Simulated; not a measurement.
**AlPO4 (P3_121): V_O (site 1), q = +2**

How does the lattice of AlPO4 (P3_121) respond to V_O (site 1) at charge +2, and which states lie at the filling edge? The model is a cell of 72 host atoms with 1 O taken out.

Program: an electronic-structure code. Level of theory: plane-wave PAW DFT, PBEsol; relaxation and single points of a defect supercell at fixed charge in a uniform background. Results are calculated unless marked as measured.

### 1. Set-up

The cell holds 71 atoms: 12 Al, 12 P and 47 O. Cell: a = 9.958 Å, b = 9.958 Å, c = 11.022 Å, α = 90.0°, β = 90.0°, γ = 120.0°. It derives from AlPO4 (space group P3_121). Nearest the centre at fractional (0.293, 0.421, 0.450): P6 at 1.54 Å, Al18 at 1.75 Å, O9 at 2.48 Å, O12 at 2.50 Å, O17 at 2.53 Å, O30 at 2.81 Å, O15 at 2.85 Å, O28 at 2.90 Å. The cell carries charge +2.

Known beforehand: the electronic dielectric constant, (2.41, 2.41, 2.45), and the static one, 4.71, from a response run on this crystal (DFPT, PBEsol) at that run's own cell.

The cell's shortest repeat is 10.0 Å.

### 2. Geometry, PBEsol

Each atom starts 0.05 Å or so off its site in a random direction. Forces are taken at one point at (¼, ¼, ¼). The cell holds 2 electrons fewer than the neutral one, with a uniform background that keeps it neutral on the whole.

Contents of qp2.relax/input.yaml:

```yaml
crystal:
  lattice:
    - [9.957685, 6.0e-08, 0.0]
    - [-4.97884255, 8.62360814, 0.0]
    - [0.0, 0.0, 11.02217119]
  atoms:
    - { symbol: Al, position: [0.23358586, 0.0, 0.33333333] }
    - { symbol: Al, position: [0.0, 0.23358586, 0.66666667] }
    - { symbol: Al, position: [0.26641414, 0.26641414, 0.0] }
    - { symbol: P, position: [0.23366027, 0.0, 0.83333333] }
    - { symbol: P, position: [0.0, 0.23366027, 0.16666667] }
    - { symbol: P, position: [0.26633973, 0.26633973, 0.5] }
    - { symbol: O, position: [0.12864731, 0.20722959, 0.11620082] }
    - { symbol: O, position: [0.07858228, 0.37135269, 0.78286749] }
    - { symbol: O, position: [0.42141772, 0.29277041, 0.55046584] }
    - { symbol: O, position: [0.37135269, 0.07858228, 0.21713251] }
    - { symbol: O, position: [0.20722959, 0.12864731, 0.88379918] }
    - { symbol: O, position: [0.20768201, 0.14553231, 0.3975139] }
    - { symbol: O, position: [0.35446769, 0.0621497, 0.73084723] }
    - { symbol: O, position: [0.4378503, 0.29231799, 0.06418056] }
    - { symbol: O, position: [0.0621497, 0.35446769, 0.26915277] }
    - { symbol: O, position: [0.29231799, 0.4378503, 0.93581944] }
    - { symbol: O, position: [0.14553231, 0.20768201, 0.6024861] }
    - { symbol: Al, position: [0.23358586, 0.5, 0.33333333] }
    - { symbol: Al, position: [0.0, 0.73358586, 0.66666667] }
    - { symbol: Al, position: [0.26641414, 0.76641414, 0.0] }
    - { symbol: P, position: [0.23366027, 0.5, 0.83333333] }
    - { symbol: P, position: [0.0, 0.73366027, 0.16666667] }
    - { symbol: P, position: [0.26633973, 0.76633973, 0.5] }
    - { symbol: O, position: [0.12864731, 0.70722959, 0.11620082] }
    - { symbol: O, position: [0.29277041, 0.92141772, 0.44953416] }
    - { symbol: O, position: [0.07858228, 0.87135269, 0.78286749] }
    - { symbol: O, position: [0.42141772, 0.79277041, 0.55046584] }
    - { symbol: O, position: [0.37135269, 0.57858228, 0.21713251] }
    - { symbol: O, position: [0.20722959, 0.62864731, 0.88379918] }
    - { symbol: O, position: [0.20768201, 0.64553231, 0.3975139] }
    - { symbol: O, position: [0.35446769, 0.5621497, 0.73084723] }
    - { symbol: O, position: [0.4378503, 0.79231799, 0.06418056] }
    - { symbol: O, position: [0.0621497, 0.85446769, 0.26915277] }
    - { symbol: O, position: [0.29231799, 0.9378503, 0.93581944] }
    - { symbol: O, position: [0.14553231, 0.70768201, 0.6024861] }
    - { symbol: Al, position: [0.73358586, 0.0, 0.33333333] }
    - { symbol: Al, position: [0.5, 0.23358586, 0.66666667] }
    - { symbol: Al, position: [0.76641414, 0.26641414, 0.0] }
    - { symbol: P, position: [0.73366027, 0.0, 0.83333333] }
    - { symbol: P, position: [0.5, 0.23366027, 0.16666667] }
    - { symbol: P, position: [0.76633973, 0.26633973, 0.5] }
    - { symbol: O, position: [0.62864731, 0.20722959, 0.11620082] }
    - { symbol: O, position: [0.79277041, 0.42141772, 0.44953416] }
    - { symbol: O, position: [0.57858228, 0.37135269, 0.78286749] }
    - { symbol: O, position: [0.92141772, 0.29277041, 0.55046584] }
    - { symbol: O, position: [0.87135269, 0.07858228, 0.21713251] }
    - { symbol: O, position: [0.70722959, 0.12864731, 0.88379918] }
    - { symbol: O, position: [0.70768201, 0.14553231, 0.3975139] }
    - { symbol: O, position: [0.85446769, 0.0621497, 0.73084723] }
    - { symbol: O, position: [0.9378503, 0.29231799, 0.06418056] }
    - { symbol: O, position: [0.5621497, 0.35446769, 0.26915277] }
    - { symbol: O, position: [0.79231799, 0.4378503, 0.93581944] }
    - { symbol: O, position: [0.64553231, 0.20768201, 0.6024861] }
    - { symbol: Al, position: [0.73358586, 0.5, 0.33333333] }
    - { symbol: Al, position: [0.5, 0.73358586, 0.66666667] }
    - { symbol: Al, position: [0.76641414, 0.76641414, 0.0] }
    - { symbol: P, position: [0.73366027, 0.5, 0.83333333] }
    - { symbol: P, position: [0.5, 0.73366027, 0.16666667] }
    - { symbol: P, position: [0.76633973, 0.76633973, 0.5] }
    - { symbol: O, position: [0.62864731, 0.70722959, 0.11620082] }
    - { symbol: O, position: [0.79277041, 0.92141772, 0.44953416] }
    - { symbol: O, position: [0.57858228, 0.87135269, 0.78286749] }
    - { symbol: O, position: [0.92141772, 0.79277041, 0.55046584] }
    - { symbol: O, position: [0.87135269, 0.57858228, 0.21713251] }
    - { symbol: O, position: [0.70722959, 0.62864731, 0.88379918] }
    - { symbol: O, position: [0.70768201, 0.64553231, 0.3975139] }
    - { symbol: O, position: [0.85446769, 0.5621497, 0.73084723] }
    - { symbol: O, position: [0.9378503, 0.79231799, 0.06418056] }
    - { symbol: O, position: [0.5621497, 0.85446769, 0.26915277] }
    - { symbol: O, position: [0.79231799, 0.9378503, 0.93581944] }
    - { symbol: O, position: [0.64553231, 0.70768201, 0.6024861] }
  host:
    repeats: [2, 2, 1]
    atoms:
      - { symbol: Al, position: [0.46717172, 0.0, 0.33333333] }
      - { symbol: Al, position: [0.0, 0.46717172, 0.66666667] }
      # ... 16 more atoms of the perfect host
total_charge: 2
basis:
  ecutwfc: 420
  xc_grid: 2
hamiltonian:
  xc: pbesol
kpoints:
  mp_grid: { grid: [1, 1, 1], shift: [0.25, 0.25, 0.25] }
scf:
  occupations: { method: fixed }
  max_iter: 100
output:
  forces: true
  charged_corrections:
    epsilon: [2.41, 2.41, 2.45]
    static_epsilon: 4.71
    defect_position: [0.29277, 0.421418, 0.449534]
relax:
  f_tol: 0.02
  max_steps: 80
  random_displacement: { amplitude: 0.05, seed: 1056 }
checkpoint:
  write: "../qp2.relax.run"
  compress: false
  write_wavefunctions: true
  write_every: 100000
```

Run with:

```
$ dft run input.yaml --threads 4 --pin off --max-ram 7536MiB --backend cpu --events-out ev --progress --plain --runs-dir out
```

Numbers of over 12 decimals in the logs are rounded to 6 here.

The log of the run:

```text
[... repeated set-up lines and file paths are left out, and long positions are rounded to six places ...]
Engine: dft, aarch64-unknown-linux-gnu
Pseudopotentials: kind: paw
Pseudopotential: Al, paw, valence charge 3, recommended cutoff 420 eV (normal), Al.paw
Pseudopotential: P, paw, valence charge 5, recommended cutoff 420 eV (normal), P.paw
Pseudopotential: O, paw, valence charge 6, recommended cutoff 420 eV (normal), O.paw
Functional definition: PBEsol
  exchange = pbesol_x
  correlation = pbesol_c
Crystal: 71 atoms, lattice volume = 946.487 Å³
Basis set: ecut = 420 eV, 18493 PW (Γ), exchange–correlation on 144×144×150 points (8 copies of the dense FFT grid, shifted against one another)
Bands: 259, of which v1, the nominal top of the filled ones, is band 188 counted from 1 (187 counted from 0)
Symmetry: 1 space group operations
k-points: 1
Non-local potential: Al, projectors of the file, l = 0: 2, l = 1: 2, l = 2: 1
Non-local potential: P, projectors of the file, l = 0: 2, l = 1: 2, l = 2: 2
Non-local potential: O, projectors of the file, l = 0: 2, l = 1: 2, l = 2: 1
PAW form: soft (Blöchl's): semilocal exchange-correlation on the pseudo side does not see the compensation charge
PAW frozen core: Al, regenerated for the run's functional, and the local potential with it (the file was generated under x = pbe(κ = 0.804, μ = 0.219515), c = pbe(β = 0.066725))
PAW frozen core: P, regenerated for the run's functional, and the local potential with it (the file was generated under x = pbe(κ = 0.804, μ = 0.219515), c = pbe(β = 0.066725))
PAW frozen core: O, regenerated for the run's functional, and the local potential with it (the file was generated under x = pbe(κ = 0.804, μ = 0.219515), c = pbe(β = 0.066725))
PAW one-centre angular grid: Al, 110 points (default); XC on 64 Gauss nodes
PAW one-centre angular grid: P, 110 points (default); XC on 64 Gauss nodes
PAW one-centre angular grid: O, 110 points (default); XC on 64 Gauss nodes
Initial density: superposition of atomic densities (neutral atoms scaled as one to the charged cell's electrons: chi_scale 0, normalization atom), corrected by the library's trained network
Initial wavefunctions: pseudopotential atomic-orbital guess
Functional: x = pbesol(κ = 0.804, μ = 0.123457), c = pbesol(β = 0.046)
SCF iter   1: F=—  HF=-41605.938946 eV  |F-HF|=—  |Δ(HF+E_count)|=         —  Δρ=1.67e-2  dr2=9.95e0  ethr=1.77e-3  ⟨swp⟩=6.0  Hψ=947  notcnv=0  defer=69
preconditioner: auto → Resta (q_TF=auto, 2.339 Å⁻¹)  ε∞=3.0  [insulator: Δε(μ)=1.632 eV  Ē_g=16.632 eV  n_scr=212 (ndim 8)  ℏωp=23.4 eV  f_vac=0.130  ε∞_Penn≈3.0]
SCF iter   2: F=—  HF=-41604.137603 eV  |F-HF|=—  |Δ(HF+E_count)|=    1.80e0  Δρ=1.82e-2  dr2=6.36e0  ethr=1.77e-3  ⟨swp⟩=4.0  Hψ=414  notcnv=0  defer=69
SCF iter   3: F=—  HF=-41603.978967 eV  |F-HF|=—  |Δ(HF+E_count)|=   1.59e-1  Δρ=1.24e-2  dr2=4.23e0  ethr=1.69e-3  ⟨swp⟩=3.0  Hψ=271  notcnv=0  defer=69
SCF iter   4: F=—  HF=-41603.703658 eV  |F-HF|=—  |Δ(HF+E_count)|=   2.75e-1  Δρ=2.06e-2  dr2=7.80e0  ethr=1.13e-3  ⟨swp⟩=3.0  Hψ=271  notcnv=0  defer=69
SCF iter   5: F=—  HF=-41603.533795 eV  |F-HF|=—  |Δ(HF+E_count)|=   1.70e-1  Δρ=6.85e-3  dr2=7.10e-1  ethr=1.13e-3  ⟨swp⟩=1.0  Hψ=192  notcnv=0  defer=68
SCF iter   6: F=—  HF=-41603.555624 eV  |F-HF|=—  |Δ(HF+E_count)|=   2.18e-2  Δρ=7.28e-3  dr2=1.34e0  ethr=1.89e-4  ⟨swp⟩=2.0  Hψ=256  notcnv=0  defer=69
SCF iter   7: F=—  HF=-41603.519117 eV  |F-HF|=—  |Δ(HF+E_count)|=   3.65e-2  Δρ=8.56e-3  dr2=1.54e0  ethr=1.89e-4  ⟨swp⟩=2.0  Hψ=268  notcnv=0  defer=69
SCF iter   8: F=—  HF=-41603.511032 eV  |F-HF|=—  |Δ(HF+E_count)|=   8.09e-3  Δρ=3.58e-3  dr2=2.35e-1  ethr=1.89e-4  ⟨swp⟩=2.0  Hψ=265  notcnv=0  defer=69
SCF iter   9: F=—  HF=-41603.513706 eV  |F-HF|=—  |Δ(HF+E_count)|=   2.67e-3  Δρ=4.54e-3  dr2=5.92e-1  ethr=6.26e-5  ⟨swp⟩=2.0  Hψ=288  notcnv=0  defer=69  recentre
SCF iter  10: F=—  HF=-41603.502321 eV  |F-HF|=—  |Δ(HF+E_count)|=   1.14e-2  Δρ=2.88e-3  dr2=1.72e-1  ethr=6.26e-5  ⟨swp⟩=1.0  Hψ=192  notcnv=0  defer=69
SCF iter  11: F=—  HF=-41603.497871 eV  |F-HF|=—  |Δ(HF+E_count)|=   4.45e-3  Δρ=2.12e-3  dr2=6.96e-2  ethr=4.58e-5  ⟨swp⟩=1.0  Hψ=192  notcnv=0  defer=69
SCF iter  12: F=—  HF=-41603.495376 eV  |F-HF|=—  |Δ(HF+E_count)|=   2.50e-3  Δρ=1.82e-3  dr2=7.77e-2  ethr=1.85e-5  ⟨swp⟩=2.0  Hψ=193  notcnv=0  defer=69
SCF iter  13: F=—  HF=-41603.493036 eV  |F-HF|=—  |Δ(HF+E_count)|=   2.34e-3  Δρ=1.30e-3  dr2=2.36e-2  ethr=1.85e-5  ⟨swp⟩=1.0  Hψ=192  notcnv=0  defer=69
SCF iter  14: F=—  HF=-41603.493048 eV  |F-HF|=—  |Δ(HF+E_count)|=   1.25e-5  Δρ=1.16e-3  dr2=1.81e-2  ethr=6.28e-6  ⟨swp⟩=2.0  Hψ=266  notcnv=0  defer=69
SCF iter  15: F=—  HF=-41603.492288 eV  |F-HF|=—  |Δ(HF+E_count)|=   7.61e-4  Δρ=5.83e-4  dr2=5.50e-3  ethr=4.82e-6  ⟨swp⟩=2.0  Hψ=213  notcnv=0  defer=69
SCF iter  16: F=—  HF=-41603.490838 eV  |F-HF|=—  |Δ(HF+E_count)|=   1.45e-3  Δρ=5.50e-4  dr2=4.55e-3  ethr=1.46e-6  ⟨swp⟩=2.0  Hψ=260  notcnv=0  defer=69
SCF iter  17: F=—  HF=-41603.490750 eV  |F-HF|=—  |Δ(HF+E_count)|=   8.74e-5  Δρ=4.65e-4  dr2=4.65e-3  ethr=1.21e-6  ⟨swp⟩=1.0  Hψ=192  notcnv=0  defer=69
SCF iter  18: F=—  HF=-41603.490705 eV  |F-HF|=—  |Δ(HF+E_count)|=   4.53e-5  Δρ=1.33e-4  dr2=2.31e-4  ethr=1.21e-6  ⟨swp⟩=2.0  Hψ=193  notcnv=0  defer=69
SCF iter  19: F=—  HF=-41603.490697 eV  |F-HF|=—  |Δ(HF+E_count)|=   8.17e-6  Δρ=1.47e-4  dr2=4.36e-4  ethr=6.15e-8  ⟨swp⟩=2.0  Hψ=284  notcnv=0  defer=69
SCF iter  20: F=—  HF=-41603.490690 eV  |F-HF|=—  |Δ(HF+E_count)|=   7.11e-6  Δρ=4.17e-5  dr2=3.04e-5  ethr=6.15e-8  ⟨swp⟩=1.0  Hψ=192  notcnv=0  defer=69
SCF iter  21: F=—  HF=-41603.490690 eV  |F-HF|=—  |Δ(HF+E_count)|=   1.23e-8  Δρ=2.71e-5  dr2=1.23e-5  ethr=8.08e-9  ⟨swp⟩=1.0  Hψ=192  notcnv=0  defer=69
SCF iter  22: F=-41603.490690 eV  HF=-41603.490690 eV  |F-HF|=1.79e-8  |Δ(HF+E_count)|=   1.66e-7  Δρ=1.13e-5  dr2=9.00e-7  ethr=2.66e-9  ⟨swp⟩=4.0  Hψ=586  notcnv=0
SCF 1 converged in 22 iterations: F = -41603.490690 eV  dr2 = 9.00e-7
  greatest PAW one-centre occupation: 0.870 electrons in one spin orbital (limit 2), on the O atom at site 11 (counted from 0), in its partial waves of l = 0
relax step   1: F+E_penalty+E_count = -41603.49068965 eV  Δ(F+E_penalty+E_count) = +0.000e0 eV  max|allowed force component| = 5.053e0 eV/Å  Δτ_max = 0.0000 Å  (22 SCF iters, dr2 threshold 1.00e-5 eV, accepted)
[... the SCF cycles and remarks between the steps are left out from here to the last step ...]
relax step   2: F+E_penalty+E_count = -41605.58430126 eV  Δ(F+E_penalty+E_count) = -2.094e0 eV  max|allowed force component| = 3.404e0 eV/Å  Δτ_max = 0.0586 Å  (13 SCF iters, dr2 threshold 1.00e-4 eV, accepted)
relax step   3: F+E_penalty+E_count = -41607.70415088 eV  Δ(F+E_penalty+E_count) = -2.120e0 eV  max|allowed force component| = 1.961e0 eV/Å  Δτ_max = 0.2000 Å  (10 SCF iters, dr2 threshold 1.00e-4 eV, accepted)
relax step   4: F+E_penalty+E_count = -41608.53061700 eV  Δ(F+E_penalty+E_count) = -8.265e-1 eV  max|allowed force component| = 2.547e0 eV/Å  Δτ_max = 0.1949 Å  (6 SCF iters, dr2 threshold 1.00e-4 eV, accepted)
relax step   5: F+E_penalty+E_count = -41609.02661076 eV  Δ(F+E_penalty+E_count) = -4.960e-1 eV  max|allowed force component| = 1.459e0 eV/Å  Δτ_max = 0.2000 Å  (6 SCF iters, dr2 threshold 1.00e-4 eV, accepted)
relax step   6: F+E_penalty+E_count = -41609.37187534 eV  Δ(F+E_penalty+E_count) = -3.453e-1 eV  max|allowed force component| = 4.254e-1 eV/Å  Δτ_max = 0.1905 Å  (6 SCF iters, dr2 threshold 1.00e-4 eV, accepted)
relax step   7: F+E_penalty+E_count = -41609.53144382 eV  Δ(F+E_penalty+E_count) = -1.596e-1 eV  max|allowed force component| = 5.984e-1 eV/Å  Δτ_max = 0.1945 Å  (7 SCF iters, dr2 threshold 1.54e-5 eV, accepted)
relax step   8: F+E_penalty+E_count = -41609.70355411 eV  Δ(F+E_penalty+E_count) = -1.721e-1 eV  max|allowed force component| = 5.679e-1 eV/Å  Δτ_max = 0.1909 Å  (7 SCF iters, dr2 threshold 3.05e-5 eV, accepted)
relax step   9: F+E_penalty+E_count = -41609.90252483 eV  Δ(F+E_penalty+E_count) = -1.990e-1 eV  max|allowed force component| = 5.728e-1 eV/Å  Δτ_max = 0.1929 Å  (6 SCF iters, dr2 threshold 1.00e-4 eV, accepted)
relax step  10: F+E_penalty+E_count = -41610.04085210 eV  Δ(F+E_penalty+E_count) = -1.383e-1 eV  max|allowed force component| = 3.957e-1 eV/Å  Δτ_max = 0.1952 Å  (6 SCF iters, dr2 threshold 1.00e-4 eV, accepted)
relax step  11: F+E_penalty+E_count = -41610.12853006 eV  Δ(F+E_penalty+E_count) = -8.768e-2 eV  max|allowed force component| = 6.024e-1 eV/Å  Δτ_max = 0.2000 Å  (6 SCF iters, dr2 threshold 7.47e-5 eV, accepted)
relax step  12: F+E_penalty+E_count = -41610.15642875 eV  Δ(F+E_penalty+E_count) = -2.790e-2 eV  max|allowed force component| = 3.184e-1 eV/Å  Δτ_max = 0.0533 Å  (5 SCF iters, dr2 threshold 1.00e-4 eV, accepted)
relax step  13: F+E_penalty+E_count = -41610.18347914 eV  Δ(F+E_penalty+E_count) = -2.705e-2 eV  max|allowed force component| = 9.542e-2 eV/Å  Δτ_max = 0.1239 Å  (6 SCF iters, dr2 threshold 2.83e-5 eV, accepted)
relax step  14: F+E_penalty+E_count = -41610.18801937 eV  Δ(F+E_penalty+E_count) = -4.540e-3 eV  max|allowed force component| = 3.363e-2 eV/Å  Δτ_max = 0.0482 Å  (7 SCF iters, dr2 threshold 8.18e-7 eV, accepted)
relax step  15: F+E_penalty+E_count = -41610.18906510 eV  Δ(F+E_penalty+E_count) = -1.046e-3 eV  max|allowed force component| = 2.945e-2 eV/Å  Δτ_max = 0.0282 Å  (7 SCF iters, accepted)
SCF iter   1: F=—  HF=-41610.190707 eV  |F-HF|=—  |Δ(HF+E_count)|=         —  Δρ=4.10e-4  dr2=8.54e-4  ethr=2.29e-6  ⟨swp⟩=6.0  Hψ=610  notcnv=0  defer=69
SCF iter   2: F=—  HF=-41610.190505 eV  |F-HF|=—  |Δ(HF+E_count)|=   2.02e-4  Δρ=2.13e-4  dr2=2.22e-4  ethr=2.27e-7  ⟨swp⟩=3.0  Hψ=456  notcnv=0  defer=69
SCF iter   3: F=—  HF=-41610.190445 eV  |F-HF|=—  |Δ(HF+E_count)|=   6.01e-5  Δρ=4.30e-5  dr2=1.33e-5  ethr=5.92e-8  ⟨swp⟩=2.0  Hψ=328  notcnv=0  defer=69
SCF iter   4: F=—  HF=-41610.189207 eV  |F-HF|=—  |Δ(HF+E_count)|=   1.24e-3  Δρ=1.61e-5  dr2=2.09e-6  ethr=3.53e-9  ⟨swp⟩=3.0  Hψ=423  notcnv=0  defer=69
SCF iter   5: F=—  HF=-41610.189207 eV  |F-HF|=—  |Δ(HF+E_count)|=   8.57e-8  Δρ=4.34e-6  dr2=1.70e-7  ethr=5.57e-10  ⟨swp⟩=2.0  Hψ=380  notcnv=0  defer=69
SCF iter   6: F=-41610.189207 eV  HF=-41610.189207 eV  |F-HF|=4.12e-8  |Δ(HF+E_count)|=   1.28e-7  Δρ=3.13e-6  dr2=7.70e-8  ethr=2.66e-11  ⟨swp⟩=5.0  Hψ=803  notcnv=0
SCF 16 converged in 6 iterations: F = -41610.189207 eV  dr2 = 7.70e-8
relax step  16: F+E_penalty+E_count = -41610.18920672 eV  Δ(F+E_penalty+E_count) = -1.416e-4 eV  max|allowed force component| = 8.725e-3 eV/Å  Δτ_max = 0.0050 Å  (6 SCF iters, accepted)
NSCF: frozen V_eff on 1 k-points
the band table was solved once a step of the walk had ended and its energy, with any forces and stress, was formed, with the checks that follow a solve (1414 applications of the Hamiltonian). They found nothing against the state; [...]
SCF converged after 6 iterations
Free energy (F): -41610.189207 eV
Harris-Foulkes:  -41610.189207 eV  (|F-HF|=4.12e-8)
Internal energy: -41610.189207 eV  (E = F + TS)
E sigma→0 (E₀):  -41610.189207 eV
Fermi energy:    2.058183 eV
--- Per-component energies (eV) ---
  E_band       = -1897.980464
  E_kinetic    = 9561.367321
  E_local      = -25161.577710  (includes V_loc(G=0)·N_el)
  E_nonlocal   = 2758.778006
  E_hartree    = 9143.697936
  E_xc         = -4640.566485
  E_vxc        = -5485.258630  (∫ρ·V_xc dr)
  E_paw        = -19304.683844  (= ΣΔE_a)
  E_vpaw       = -1858.808046  (= ΣTr[D̂ρ^β])
  E_aug_tail   = 0.118712  (compensation charges beyond the density's cutoff)
  E_ewald      = -13969.764496
  E_core_change = 2.441353  (= ΣΔE_core)
  E_smearing   = -0.000000  (= −TS)
  E_closure    = -0.000000  (closes the sum)
  E_deformation_potential = 22.332501  (in the stress; not in F)
  Σ components = -41610.189207   (vs F -41610.189207, Δ=0.00e0)
--- Forces (eV/Å), atoms counted from 1 ---
  atom   1  Al    -0.00140272    -0.00007595     0.00020568
  atom   2  Al    -0.00137092    -0.00008538    -0.00211530
  [... 3 atoms left out ...]
  atom   6  P      0.00872605    -0.00038584    -0.00166396
  [... 2 atoms left out ...]
  atom   9  O     -0.00190488    -0.00251298    -0.00129744
  [... 2 atoms left out ...]
  atom  12  O     -0.00072873     0.00073575     0.00078477
  [... 2 atoms left out ...]
  atom  15  O     -0.00027515     0.00000895     0.00000601
  [... 1 atom left out ...]
  atom  17  O     -0.00193155     0.00026740     0.00225711
  atom  18  Al    -0.00115157    -0.00008691     0.00182111
  [... 9 atoms left out ...]
  atom  28  O      0.00074551    -0.00147391    -0.00008167
  [... 1 atom left out ...]
  atom  30  O      0.00031337     0.00156643     0.00038674
  atom  31  O     -0.00080541     0.00005062     0.00042457
  [... 13 atoms left out ...]
  atom  45  O     -0.00010159    -0.00151149     0.00034990
  [... 26 atoms left out ...]
  max |Σ_I F_I| component: 1.07e-4 eV/Å
--- Charged-cell corrections in eV (Makov–Payne, q = +2.000 e, ε = 4.710) ---
  F (periodic)     = -41610.189207  (uncorrected; the corrections below are reported, never added to it)
  E_corr1          = +1.762961  (monopole, q²α_M/2εL)
  F Makov-Payne    = -41608.426245  (F + E_corr1; no measured alignment; for a localised charge, not one spread in a band: unchecked)
  no potential alignment in this run, which stands beside a crystal: run the host's input off dft write-host-input, and read the two finished runs by dft place-levels (neither reads a slab, a wire or a sheet, whose cell leaves a vacuum)
--- Band table (eV) ---
  k-point 0: bands = ["-19.6949", "-18.6901", "-18.0588", "-18.0147", [... 251 left out ...] "13.2352", "13.2607", "13.2978", "13.3543"]
--- Relaxed structure (16 steps of the walk, 16 accepted, 0 SCFs on fresh bases) ---
  F+E_penalty+E_count = -41610.18920672 eV   max|allowed force component| = 8.725e-3 eV/Å
  atoms:
    - { symbol: Al, position: [0.241656, 0.001520, 0.325754] }
    - { symbol: Al, position: [-0.016890, 0.233582, 0.675313] }
    [... 3 atoms left out ...]
    - { symbol: P, position: [0.249528, 0.202186, 0.524998] }
    [... 2 atoms left out ...]
    - { symbol: O, position: [0.413929, 0.269884, 0.562370] }
    [... 2 atoms left out ...]
    - { symbol: O, position: [0.201742, 0.143851, 0.398950] }
    [... 2 atoms left out ...]
    - { symbol: O, position: [0.064111, 0.379348, 0.256119] }
    [... 1 atom left out ...]
    - { symbol: O, position: [0.136021, 0.206146, 0.607938] }
    - { symbol: Al, position: [0.189528, 0.577343, 0.253141] }
    [... 9 atoms left out ...]
    - { symbol: O, position: [0.366906, 0.604499, 0.202463] }
    [... 1 atom left out ...]
    - { symbol: O, position: [0.201599, 0.666744, 0.389999] }
    - { symbol: O, position: [0.343555, 0.558876, 0.721424] }
    [... 13 atoms left out ...]
    - { symbol: O, position: [0.920020, 0.295375, 0.552242] }
    [... 26 atoms left out ...]
```

Run time: 2.3 min. Hardware: 4 threads of Arm Neoverse V2, shared host; peak memory 1.6 GiB; 8.8 min of CPU time.

(Continued in part 2 of 2.)

[Logs are printed without paths, hosts, clocks, repeated set-up lines and the standing remarks that a program may print on its own settings, such as how far it seeks lower states.]

[Hosts, paths, dates, database ids (printed as entryN), source tags and the programs' standing remarks are cut or masked in the printed files.]

[A defect's name tells the site on which it was built; relaxed atoms can leave that site.]

[For some hosts the program warned that the k-mesh of the response run may be too coarse for force constants and the static dielectric constant; such warnings are not shown here.]
